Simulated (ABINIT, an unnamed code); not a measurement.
# CsPbCl3 (Pm-3m): Bethe-Salpeter spectra with ABINIT, part 2 of 3

Wanted: excitons and ε₂ of CsPbCl3 (Pm-3m), with cost.

ABINIT 10.8.3 and the unnamed code; PBEsol and many-body steps on it, plane waves. Known limits of the many-body steps: not at the basis limit; no spin-orbit coupling; coarse k mesh; bindings not settled in the k mesh.

So far. Step 5 (Excitons): The lowest state lies at 2.593 eV, 0.557 eV under the direct gap. Step 6 (Triplet (no exchange term)): The lowest triplet lies at 2.464 eV; without spin-orbit coupling triplets are dark, so no spectrum is read.

## (7) Beyond Tamm-Dancoff

Level of this step: Bethe-Salpeter equation on PBEsol with a scissors shift, plane waves, norm-conserving pseudopotentials (ABINIT).

run.abi

```
acell 3*1.0 Angstrom
rprim 
  5.605000000000 0.000000000000 0.000000000000
  0.000000000000 5.605000000000 0.000000000000
  0.000000000000 0.000000000000 5.605000000000
ntypat 3
znucl 55 82 17
natom 5
typat 1 2 3 3 3
xred 
  0.000000000000 0.000000000000 0.000000000000
  0.500000000000 0.500000000000 0.500000000000
  0.500000000000 0.500000000000 0.000000000000
  0.000000000000 0.500000000000 0.500000000000
  0.500000000000 0.000000000000 0.500000000000
pp_dirpath "pseudos"
pseudos "Cs.upf, Pb.upf, Cl.upf"
ecut 32
ngkpt 2 2 2
nshiftk 1
shiftk 0 0 0
kptopt 1
chksymbreak 0
istwfk *1
occopt 1
irdwfk 1
optdriver 99
bs_calctype 1
mbpt_sciss 1.352 eV
bs_loband 20
nband 29
bs_exchange_term 1
bs_coulomb_term 11
bs_coupling 1
bs_algorithm 1
bs_freq_mesh 0 7 0.05 eV
zcut 0.15 eV
ecuteps 3.6
ecutwfn 16
inclvkb 2
irdscr 1
indata_prefix "in"
outdata_prefix "out"
tmpdata_prefix "tmp"
```

Launch:

```
> OMP_NUM_THREADS=1 mpirun -n 4 abinit run.abi > log
```

Numbers of over 12 decimals in the logs are rounded to 6 here.

Output:

```text
.Version 10.8.3 of ABINIT. v10.8.2 released Aug 2026.

 Symmetries : space group Pm -3 m (#221); Bravais cP (primitive cubic)
[... echo of the input left out ...]
== DATASET  1 ==================================================================
-   mpi_nproc: 4, omp_nthreads: 1 (-1 if OMP is not activated)

--- !DatasetInfo
iteration_state: {dtset: 1, }
dimensions: {natom: 5, nkpt: 4, mband: 29, nsppol: 1, nspinor: 1, nspden: 1, mpw: 3695, }
cutoff_energies: {ecut:  16.0, pawecutdg:  -1.0, }
electrons: {nelect:   5.20000000E+01, charge:   0.00000000E+00, occopt:   1.00000000E+00, tsmear:   1.00000000E-02, }

 Exciton: Calculation of dielectric properties by solving the Bethe-Salpeter equation
 in frequency domain and reciprocal space on a transitions basis set.
 Based on a program developed by L. Reining, V. Olevano, F. Sottile,
 S. Albrecht, and G. Onida. Incorporated in ABINIT by M. Giantomassi.

.Using double precision arithmetic ; gwpc =  8

[... cell and pseudopotentials left out ...]
--------------------------------------------------------------------------------

 ==== K-mesh for the wavefunctions ====
 Number of points in the irreducible wedge :     4
[... list of points left out ...]
 Together with 48 symmetry operations and time-reversal symmetry
 yields     8 points in the full Brillouin Zone.

 ==== Q-mesh for the screening function ====
 Number of points in the irreducible wedge :     4
[... list of points left out ...]
 Together with 48 symmetry operations and time-reversal symmetry
 yields     8 points in the full Brillouin Zone.

 vcoul_init : cutoff-mode = AUXILIARY_FUNCTION
 q-points for optical limit:   1
     1)      0.000010    0.000020    0.000030
 setmesh: FFT mesh size selected  =    27x   27x   27
          total number of points  =        19683
[...]
q = (  1.685756  0.000000  0.000000) [r.l.u.]
 q = (  0.000000  1.685756  0.000000) [r.l.u.]
 q = (  0.000000  0.000000  1.685756) [r.l.u.]
 q = (  1.685756  0.000000  0.000000) [r.l.u.]
 q = (  0.000000  1.685756  0.000000) [r.l.u.]
 q = (  0.000000  0.000000  1.685756) [r.l.u.]
 Number of electrons calculated from density =   51.9561; Expected =   52.0000
 average of density, n =  0.043723
 r_s =    1.7609
 omega_plasma =   20.1703 [eV]

. Writing resonant excitonic Hamiltonian on file out_BSR; file size=   0.00 [Gb].
. Writing coupling excitonic Hamiltonian on file out_BSC; file size=   0.00 [Gb].
. Direct diagonalization of the full excitonic Hamiltonian, Matrix size= 336
. Using LAPACK sequential version to solve FHv = ev with H positive definite.
 First excitonic eigenvalue:    2.60 [eV].
 Last  excitonic eigenvalue:    9.94 [eV].

 GW  direct gap       3.15  0.00 [eV]
 EXC direct gap       2.60  0.00 [eV]
 EXC binding energy   0.55  0.00 [eV]

 Excitonic eigenvalues up to the GW energy gap [eV]
169 (  2.60  0.00)
170 (  2.60  0.00)
171 (  2.60  0.00)

 Macroscopic dielectric function:
 omega [eV] <KS_RPA_nlf>  <GW_RPA_nlf>  <BSE>
   0.0000   7.6553   0.0000   5.4398   0.0000   6.8835  -0.0000
   0.0500   7.6582   0.0177   5.4405   0.0041   6.8851   0.0099
   0.1000   7.6668   0.0355   5.4425   0.0082   6.8900   0.0198
[...]
0.4000   7.8466   0.1535   5.4835   0.0334   6.9899   0.0825
   0.4500   7.9001   0.1767   5.4953   0.0379   7.0189   0.0938

 Writing KS-RPA macroscopic dielectric function without local fields to file: out_RPA_NLF_MDF
 Writing GW-RPA macroscopic dielectric function without local fields to file: out_GW_NLF_MDF
 Writing EXC Macroscopic dielectric function to file: out_EXC_MDF

== END DATASET(S) ==============================================================
================================================================================

 -outvars: echo values of variables after computation  --------
           etotal      0.0000000000E+00
            nband          29
             nkpt           4
          spgroup         221
 [... the other variables as echoed above ...]

 Calculation completed.
```

Numbers from this step:

| Property | Result |
| --- | --- |
| direct gap of the transition levels | 3.150 eV |
| transitions in the window | 168 |
| lowest state | 2.6 eV |
| binding of the lowest state below the direct gap | 0.5500 eV |
| Coulomb term of one mesh cell | 0.4552 eV |

The binding is 1.2 times the screened Coulomb term of one mesh cell (0.46 eV), so it is not shown settled.

The lowest state lies at 2.600 eV, 0.550 eV under the direct gap.

The ε₂ has structure finer than the step of the table below, so its rows give means over 0.25 eV, whole bins alone (the curve runs from 0 to 6.95 eV). Peaks (eV: height): BSE 2.600: 32.1, 3.950: 18.2, 5.150: 8.52; no electron-hole interaction 3.150: 18.4, 4.550: 19.4, 5.950: 17.0, 6.500: 8.64; Kohn-Sham, no shift 1.800: 18.4, 3.200: 19.5, 4.600: 17, 5.150: 8.64.

Mean over the three Cartesian directions of q; broadening 0.15 eV; transition window only. Limits: finite bands, cutoff and mesh; no spin-orbit coupling; coarse k mesh; exciton not shown settled in the k mesh. Table of ε₂ by photon energy; means over each step:

```csv
photon energy (eV),BSE,no electron-hole interaction,"Kohn-Sham, no shift"
0.25,0.0505,0.0207,0.0920
0.50,0.106,0.0425,0.204
0.75,0.174,0.0672,0.370
1.00,0.265,0.0966,0.674
1.25,0.399,0.134,1.41
1.50,0.620,0.184,4.28
1.75,1.05,0.258,14.4
2.00,2.07,0.376,7.72
2.25,5.70,0.592,2.46
2.50,22.1,1.07,1.74
2.75,17.4,2.60,2.49
3.00,4.72,10.1,7.51
3.25,2.55,12.7,16.1
3.50,2.98,3.59,5.58
3.75,8.52,1.86,2.77
4.00,14.1,2.00,3.39
4.25,4.48,4.39,4.25
4.50,2.68,14.9,12.5
4.75,4.43,9.65,9.93
5.00,6.28,3.21,6.23
5.25,5.62,3.10,6.29
5.50,1.83,3.55,2.39
5.75,1.12,8.14,1.93
6.00,0.930,13.7,0.974
6.25,0.954,6.04,0.802
6.50,0.955,7.42,0.655
6.75,1.27,3.38,1.02
```

## (8) Dielectric constant by perturbation theory

This step: unnamed code; DFT, PBEsol, linear response to an electric field, plane waves, PAW.

ε∞ sets how strongly the crystal screens. Perturbation theory gives it with local fields and without a sum over empty bands.

input.yaml

```yaml
crystal:
  lattice:
    - [5.605, 0.0, 0.0]
    - [0.0, 5.605, 0.0]
    - [0.0, 0.0, 5.605]
  atoms:
    - { symbol: Cs, position: [0.0, 0.0, 0.0] }
    - { symbol: Pb, position: [0.5, 0.5, 0.5] }
    - { symbol: Cl, position: [0.5, 0.5, 0.0] }
    - { symbol: Cl, position: [0.0, 0.5, 0.5] }
    - { symbol: Cl, position: [0.5, 0.0, 0.5] }
kpoints:
  mp_grid: { grid: [4, 4, 4] }
hamiltonian:
  xc: pbesol
scf:
  occupations: { method: fixed }
dielectric: {}
```

Launch:

```
> dft run input.yaml --threads 4 --pin off --max-ram 7372MiB --backend cpu --events-out ev --progress --plain --runs-dir out
```

Output:

```text
Engine: dft, aarch64-unknown-linux-gnu
Pseudopotentials: kind: paw
Pseudopotential: Cs, paw, valence charge 9, recommended cutoff 420 eV (normal), Cs.paw
Pseudopotential: Pb, paw, valence charge 14, recommended cutoff 420 eV (normal), Pb.paw
Pseudopotential: Cl, paw, valence charge 7, recommended cutoff 420 eV (normal), Cl.paw
Functional definition: PBEsol
  exchange = pbesol_x
  correlation = pbesol_c
[...]
site 2:
[...]
site 3:
[...]
-0.00000    0.00000   -0.72212
    site 4:
        -0.72212   -0.00000    0.00000
        -0.00000   -3.83987    0.00000
         0.00000   -0.00000   -0.72212
  Z* charge neutrality: 2.920e-3 e pre-enforcement
  solved inside a basis spanned on kpoints, on 10×10×10 k-points, which do not settle them: ε∞ is read to err by 4.2e-2, Z* by 5.3e-2 e (field_mesh: kpoints solves on kpoints); Z* is corrected for what the basis lacks
[key lines of the parts left out:]
SCF converged after 8 iterations
Free energy (F): -20530.599756 eV
Fermi energy:    4.023108 eV
```

Wall time 25 s (4 threads); peak memory 0.79 GiB.

The field response gives a mean ε∞ of 4.07, which the model screening below takes as its input.

## (9) Model screening

This step: ABINIT 10.8.3; Bethe-Salpeter equation on PBEsol with a scissors shift, plane waves, norm-conserving pseudopotentials.

Edit run.abi of step 7 so:

```diff
@@ -29,9 +29,9 @@
 mbpt_sciss 1.352 eV
-bs_loband 20
-nband 29
+bs_loband 18
+nband 36
 bs_exchange_term 1
-bs_coulomb_term 11
-bs_coupling 1
-bs_algorithm 1
-bs_freq_mesh 0 7 0.05 eV
+bs_coulomb_term 21
+bs_coupling 0
+bs_algorithm 2
+bs_freq_mesh 0 9 0.05 eV
 zcut 0.15 eV
@@ -40,3 +40,6 @@
 inclvkb 2
-irdscr 1
+mdf_epsinf 4.07
+irdden 1
+bs_haydock_niter 300
+bs_haydock_tol -0.02 0
 indata_prefix "in"
```

Launch:

```
> OMP_NUM_THREADS=1 mpirun -n 4 abinit run.abi > log
```

Output:

```text
.Version 10.8.3 of ABINIT. v10.8.2 released Aug 2026.

 Symmetries : space group Pm -3 m (#221); Bravais cP (primitive cubic)
[... echo of the input left out ...]
== DATASET  1 ==================================================================
-   mpi_nproc: 4, omp_nthreads: 1 (-1 if OMP is not activated)

--- !DatasetInfo
iteration_state: {dtset: 1, }
dimensions: {natom: 5, nkpt: 4, mband: 36, nsppol: 1, nspinor: 1, nspden: 1, mpw: 3695, }
cutoff_energies: {ecut:  16.0, pawecutdg:  -1.0, }
[...]
0.0500   8.1882   0.0178   5.8940   0.0042   7.8335   0.0123
   0.1000   8.1969   0.0357   5.8961   0.0083   7.8396   0.0247
[...]
0.4000   8.3780   0.1545   5.9379   0.0341   7.9639   0.1035
   0.4500   8.4318   0.1779   5.9499   0.0386   8.0002   0.1180

== END DATASET(S) ==============================================================
================================================================================

 -outvars: echo values of variables after computation  --------
           etotal      0.0000000000E+00
            nband          36
             nkpt           4
          spgroup         221
 [... the other variables as echoed above ...]

 Calculation completed.
```

This step gave:

```yaml
direct_gap_of_the_transition_levels: 3.150 eV
transitions_in_the_window: 720
coulomb_term_of_one_mesh_cell: 0.8961 eV
```

The ε₂ has structure finer than the step of the table below, so its rows give means over 0.25 eV, whole bins alone (the curve runs from 0 to 9 eV). Peaks (eV: height): BSE 2.300: 26.5, 3.650: 21.7, 4.900: 12.6; no electron-hole interaction 3.150: 18.4, 4.550: 19.4, 5.950: 17.1, 6.500: 8.91; Kohn-Sham, no shift 1.800: 18.4, 3.200: 19.5, 4.600: 17.1, 5.150: 8.90, 8.150: 3.92.

Mean over the three Cartesian directions of q; broadening 0.15 eV; transition window only. Limits: finite bands, cutoff and mesh; no spin-orbit coupling; coarse k mesh; exciton not shown settled in the k mesh. Table of ε₂ by photon energy; means over each step:

```csv
photon energy (eV),BSE,no electron-hole interaction,"Kohn-Sham, no shift"
0.25,0.0631,0.0210,0.0927
0.50,0.134,0.0433,0.205
0.75,0.224,0.0684,0.372
1.00,0.353,0.0982,0.677
1.25,0.561,0.136,1.42
1.50,0.962,0.187,4.28
1.75,1.94,0.261,14.4
2.00,5.61,0.380,7.73
2.25,20.2,0.596,2.46
2.50,12.6,1.08,1.75
2.75,3.75,2.61,2.50
3.00,2.48,10.1,7.53
3.25,3.69,12.7,16.1
3.50,12.3,3.60,5.59
3.75,14.8,1.87,2.79
4.00,4.40,2.01,3.42
4.25,2.99,4.40,4.29
4.50,4.93,14.9,12.5
4.75,7.93,9.67,10.0
5.00,8.89,3.23,6.46
5.25,3.18,3.13,6.68
5.50,1.92,3.58,3.29
5.75,2.05,8.18,2.46
6.00,1.63,13.7,1.27
6.25,2.05,6.21,0.950
6.50,1.25,7.71,0.793
6.75,0.795,4.13,1.23
7.00,0.723,2.79,1.22
7.25,1.12,1.74,1.63
7.50,1.54,1.00,2.25
7.75,1.51,0.851,3.05
8.00,2.05,0.971,3.24
8.25,3.19,1.36,3.30
8.50,2.38,1.30,1.95
8.75,2.43,2.01,1.75
```

## (10) Empty states on the mesh, 4×4×4 mesh, 43 bands

This step: DFT, PBEsol, plane waves, norm-conserving pseudopotentials.

Edit run.abi of step 9 so:

```diff
@@ -18,28 +18,15 @@
 ecut 32
-ngkpt 2 2 2
+ngkpt 4 4 4
 nshiftk 1
-shiftk 0 0 0
-kptopt 1
+shiftk 0.11 0.21 0.31
+kptopt 3
 chksymbreak 0
+iscf -2
+irdden 1
 istwfk *1
-occopt 1
-irdwfk 1
-optdriver 99
-bs_calctype 1
-mbpt_sciss 1.352 eV
-bs_loband 18
-nband 36
-bs_exchange_term 1
-bs_coulomb_term 21
-bs_coupling 0
-bs_algorithm 2
-bs_freq_mesh 0 9 0.05 eV
-zcut 0.15 eV
-ecuteps 3.6
-ecutwfn 16
-inclvkb 2
-mdf_epsinf 4.07
-irdden 1
-bs_haydock_niter 300
-bs_haydock_tol -0.02 0
+nband 43
+nbdbuf 4
+tolwfr 1e-09
+nstep 60
+prtvol 0
 indata_prefix "in"
```

Output:

```text
.Version 10.8.3 of ABINIT. v10.8.2 released Aug 2026.

 Symmetries : space group Pm -3 m (#221); Bravais cP (primitive cubic)
[... echo of the input left out ...]
== DATASET  1 ==================================================================
-   mpi_nproc: 4, omp_nthreads: 1 (-1 if OMP is not activated)

--- !DatasetInfo
iteration_state: {dtset: 1, }
dimensions: {natom: 5, nkpt: 64, mband: 43, nsppol: 1, nspinor: 1, nspden: 1, mpw: 10299, }
cutoff_energies: {ecut:  32.0, pawecutdg:  -1.0, }
[...]
0.00682    0.00714    0.22127    0.25685    0.25691    0.28778    0.28835    0.28873
   0.31651    0.32123    0.32348    0.39522    0.40202    0.40236    0.47265    0.47800
   0.48025    0.48805    0.49217
 prteigrs : prtvol=0 or 1, do not print more k-points.

== END DATASET(S) ==============================================================
================================================================================

 -outvars: echo values of variables after computation  --------
            nband          43
             nkpt          64
          spgroup         221
 [... the other variables as echoed above ...]

 Calculation completed.
```

Numbers from this step:

- gap: 2.109 eV
- k of the valence top: -0.4725, -0.4475, -0.4225
- k of the conduction bottom: -0.4725, -0.4475, -0.4225
- least direct gap: 2.109 eV
- k points computed: 64
- lowest point of the top converged band, above the valence top: 7.897 eV

On this mesh the gap is 2.109 eV.

## (11) Denser, shifted k mesh (4×4×4)

This step: Bethe-Salpeter equation on PBEsol with a scissors shift, plane waves, norm-conserving pseudopotentials.

Edit run.abi of step 10 so:

```diff
@@ -23,10 +23,23 @@
 chksymbreak 0
-iscf -2
+istwfk *1
+occopt 1
+irdwfk 1
+optdriver 99
+bs_calctype 1
+mbpt_sciss 1.352 eV
+bs_loband 18
+nband 36
+bs_exchange_term 1
+bs_coulomb_term 21
+bs_coupling 0
+bs_algorithm 2
+bs_freq_mesh 0 9 0.05 eV
+zcut 0.15 eV
+ecuteps 3
+ecutwfn 16
+inclvkb 2
+mdf_epsinf 4.07
 irdden 1
-istwfk *1
-nband 43
-nbdbuf 4
-tolwfr 1e-09
-nstep 60
-prtvol 0
+bs_haydock_niter 300
+bs_haydock_tol -0.02 0
 indata_prefix "in"
```

Output:

```text
.Version 10.8.3 of ABINIT. v10.8.2 released Aug 2026.

 Symmetries : space group Pm -3 m (#221); Bravais cP (primitive cubic)
[... echo of the input left out ...]
== DATASET  1 ==================================================================
-   mpi_nproc: 4, omp_nthreads: 1 (-1 if OMP is not activated)

--- !DatasetInfo
iteration_state: {dtset: 1, }
dimensions: {natom: 5, nkpt: 64, mband: 36, nsppol: 1, nspinor: 1, nspden: 1, mpw: 3688, }
cutoff_energies: {ecut:  16.0, pawecutdg:  -1.0, }
[...]
0.0500   3.6895   0.0026   3.0619   0.0010   3.5272   0.0019
   0.1000   3.6908   0.0052   3.0624   0.0019   3.5281   0.0037
[...]
0.4000   3.7169   0.0214   3.0720   0.0078   3.5468   0.0152
   0.4500   3.7244   0.0243   3.0748   0.0088   3.5522   0.0172

== END DATASET(S) ==============================================================
================================================================================

 -outvars: echo values of variables after computation  --------
           etotal      0.0000000000E+00
            nband          36
             nkpt          64
          spgroup         221
 [... the other variables as echoed above ...]

 Calculation completed.
```

This step gave:

| Item | Value |
| --- | --- |
| direct gap of the transition levels | 3.460 eV |
| transitions in the window | 5760 |
| Coulomb term of one mesh cell | 0.4480 eV |

Mean over the three Cartesian directions of q; broadening 0.15 eV; transition window only. Limits: finite bands, cutoff and mesh; no spin-orbit coupling; exciton not shown settled in the k mesh. ε₂ against photon energy; read off at these points:

```csv
photon energy (eV),BSE,no electron-hole interaction,"Kohn-Sham, no shift"
0.00,0,0,0
0.20,0.0075,0.00383,0.0104
0.40,0.0152,0.00773,0.0214
0.60,0.0235,0.0118,0.0336
0.80,0.0326,0.0162,0.0480
1.00,0.0429,0.0209,0.0658
1.20,0.0550,0.0261,0.0899
1.40,0.0698,0.0320,0.126
1.60,0.0886,0.0389,0.188
1.80,0.114,0.0471,0.327
2.00,0.149,0.0572,0.791
2.20,0.202,0.0700,1.30
2.40,0.295,0.0873,1.16
2.60,0.489,0.112,1.63
2.80,1.06,0.151,1.73
3.00,2.75,0.223,2.60
3.05,2.93,0.252,2.99
3.20,2.52,0.401,3.52
3.40,2.97,1.01,3.33
3.60,3.42,1.23,3.28
3.80,4.74,1.27,3.13
3.95,5.85,1.64,3.35
4.00,5.67,1.66,3.36
4.20,4.11,1.85,3.74
4.30,3.76,2.30,3.84
4.40,3.72,2.98,3.58
4.60,3.45,3.49,3.57
4.80,3.93,3.28,3.16
5.00,4.43,3.20,2.99
5.20,3.63,3.24,3.11
5.40,3.18,3.45,2.72
5.60,2.83,3.82,2.45
5.65,2.67,3.85,2.41
5.80,2.36,3.49,2.36
6.00,2.22,3.51,2.38
6.20,1.93,3.12,2.42
6.40,1.79,3.04,2.40
6.60,2.05,3.06,2.25
6.80,2.00,2.63,2.20
7.00,2.00,2.41,2.15
7.20,2.01,2.37,2.17
7.40,1.71,2.40,2.23
7.60,1.91,2.42,2.57
7.80,2.20,2.36,3.16
7.95,2.03,2.26,3.32
8.00,2.04,2.23,3.30
8.20,1.92,2.21,3.00
8.40,2.24,2.14,2.73
8.55,2.64,2.17,2.40
8.60,2.58,2.18,2.32
8.80,2.09,2.30,2.14
9.00,2.12,2.68,1.92
```

## (12) Empty states on the mesh, 4×4×4 mesh, 43 bands

This step: DFT, PBEsol, plane waves, norm-conserving pseudopotentials.

Edit run.abi of step 11 so:

```diff
@@ -23,23 +23,10 @@
 chksymbreak 0
+iscf -2
+irdden 1
 istwfk *1
-occopt 1
-irdwfk 1
-optdriver 99
-bs_calctype 1
-mbpt_sciss 1.352 eV
-bs_loband 18
-nband 36
-bs_exchange_term 1
-bs_coulomb_term 21
-bs_coupling 0
-bs_algorithm 2
-bs_freq_mesh 0 9 0.05 eV
-zcut 0.15 eV
-ecuteps 3
-ecutwfn 16
-inclvkb 2
-mdf_epsinf 4.07
-irdden 1
-bs_haydock_niter 300
-bs_haydock_tol -0.02 0
+nband 43
+nbdbuf 4
+tolwfr 1e-09
+nstep 60
+prtvol 0
 indata_prefix "in"
```

Output:

```text
.Version 10.8.3 of ABINIT. v10.8.2 released Aug 2026.

 Symmetries : space group Pm -3 m (#221); Bravais cP (primitive cubic)
[... echo of the input left out ...]
== DATASET  1 ==================================================================
-   mpi_nproc: 4, omp_nthreads: 1 (-1 if OMP is not activated)

--- !DatasetInfo
iteration_state: {dtset: 1, }
dimensions: {natom: 5, nkpt: 64, mband: 43, nsppol: 1, nspinor: 1, nspden: 1, mpw: 10299, }
cutoff_energies: {ecut:  32.0, pawecutdg:  -1.0, }
[...]
0.00682    0.00714    0.22127    0.25685    0.25691    0.28778    0.28835    0.28873
   0.31651    0.32123    0.32348    0.39522    0.40202    0.40236    0.47265    0.47800
   0.48025    0.48805    0.49217
 prteigrs : prtvol=0 or 1, do not print more k-points.

== END DATASET(S) ==============================================================
================================================================================

 -outvars: echo values of variables after computation  --------
            nband          43
             nkpt          64
          spgroup         221
 [... the other variables as echoed above ...]

 Calculation completed.
```

This step gave:

| Item | Value |
| --- | --- |
| gap | 2.109 eV |
| k of the valence top | -0.4725, -0.4475, -0.4225 |
| k of the conduction bottom | -0.4725, -0.4475, -0.4225 |
| least direct gap | 2.109 eV |
| k points computed | 64 |
| lowest point of the top converged band, above the valence top | 7.897 eV |

On this mesh the gap is 2.109 eV.

(Part 2 of 3 ends here.)

[Paths, hosts, dates, memory and timing lines, banners, echoed tables and standing remarks are left out of the program output.]

[Logs are printed without paths, hosts, clocks, repeated set-up lines and the standing remarks that a program may print on its own settings, such as how far it seeks lower states.]

[Runs of the session that timed out or met a known fault of the program may be left out.]

[Hosts, paths, dates, database ids (printed as entryN), source tags and the programs' standing remarks are cut or masked in the printed files.]

[G0W0 gaps are taken among the corrected bands and points alone; a level outside them can change the order at an edge.]

[Where the unnamed code stands beside ABINIT at settings called matched, ABINIT's density can come from a denser mesh and the files from another edition; pairs whose starting gaps differed by over 0.03 eV were left out, so agreement reads better than it is.]
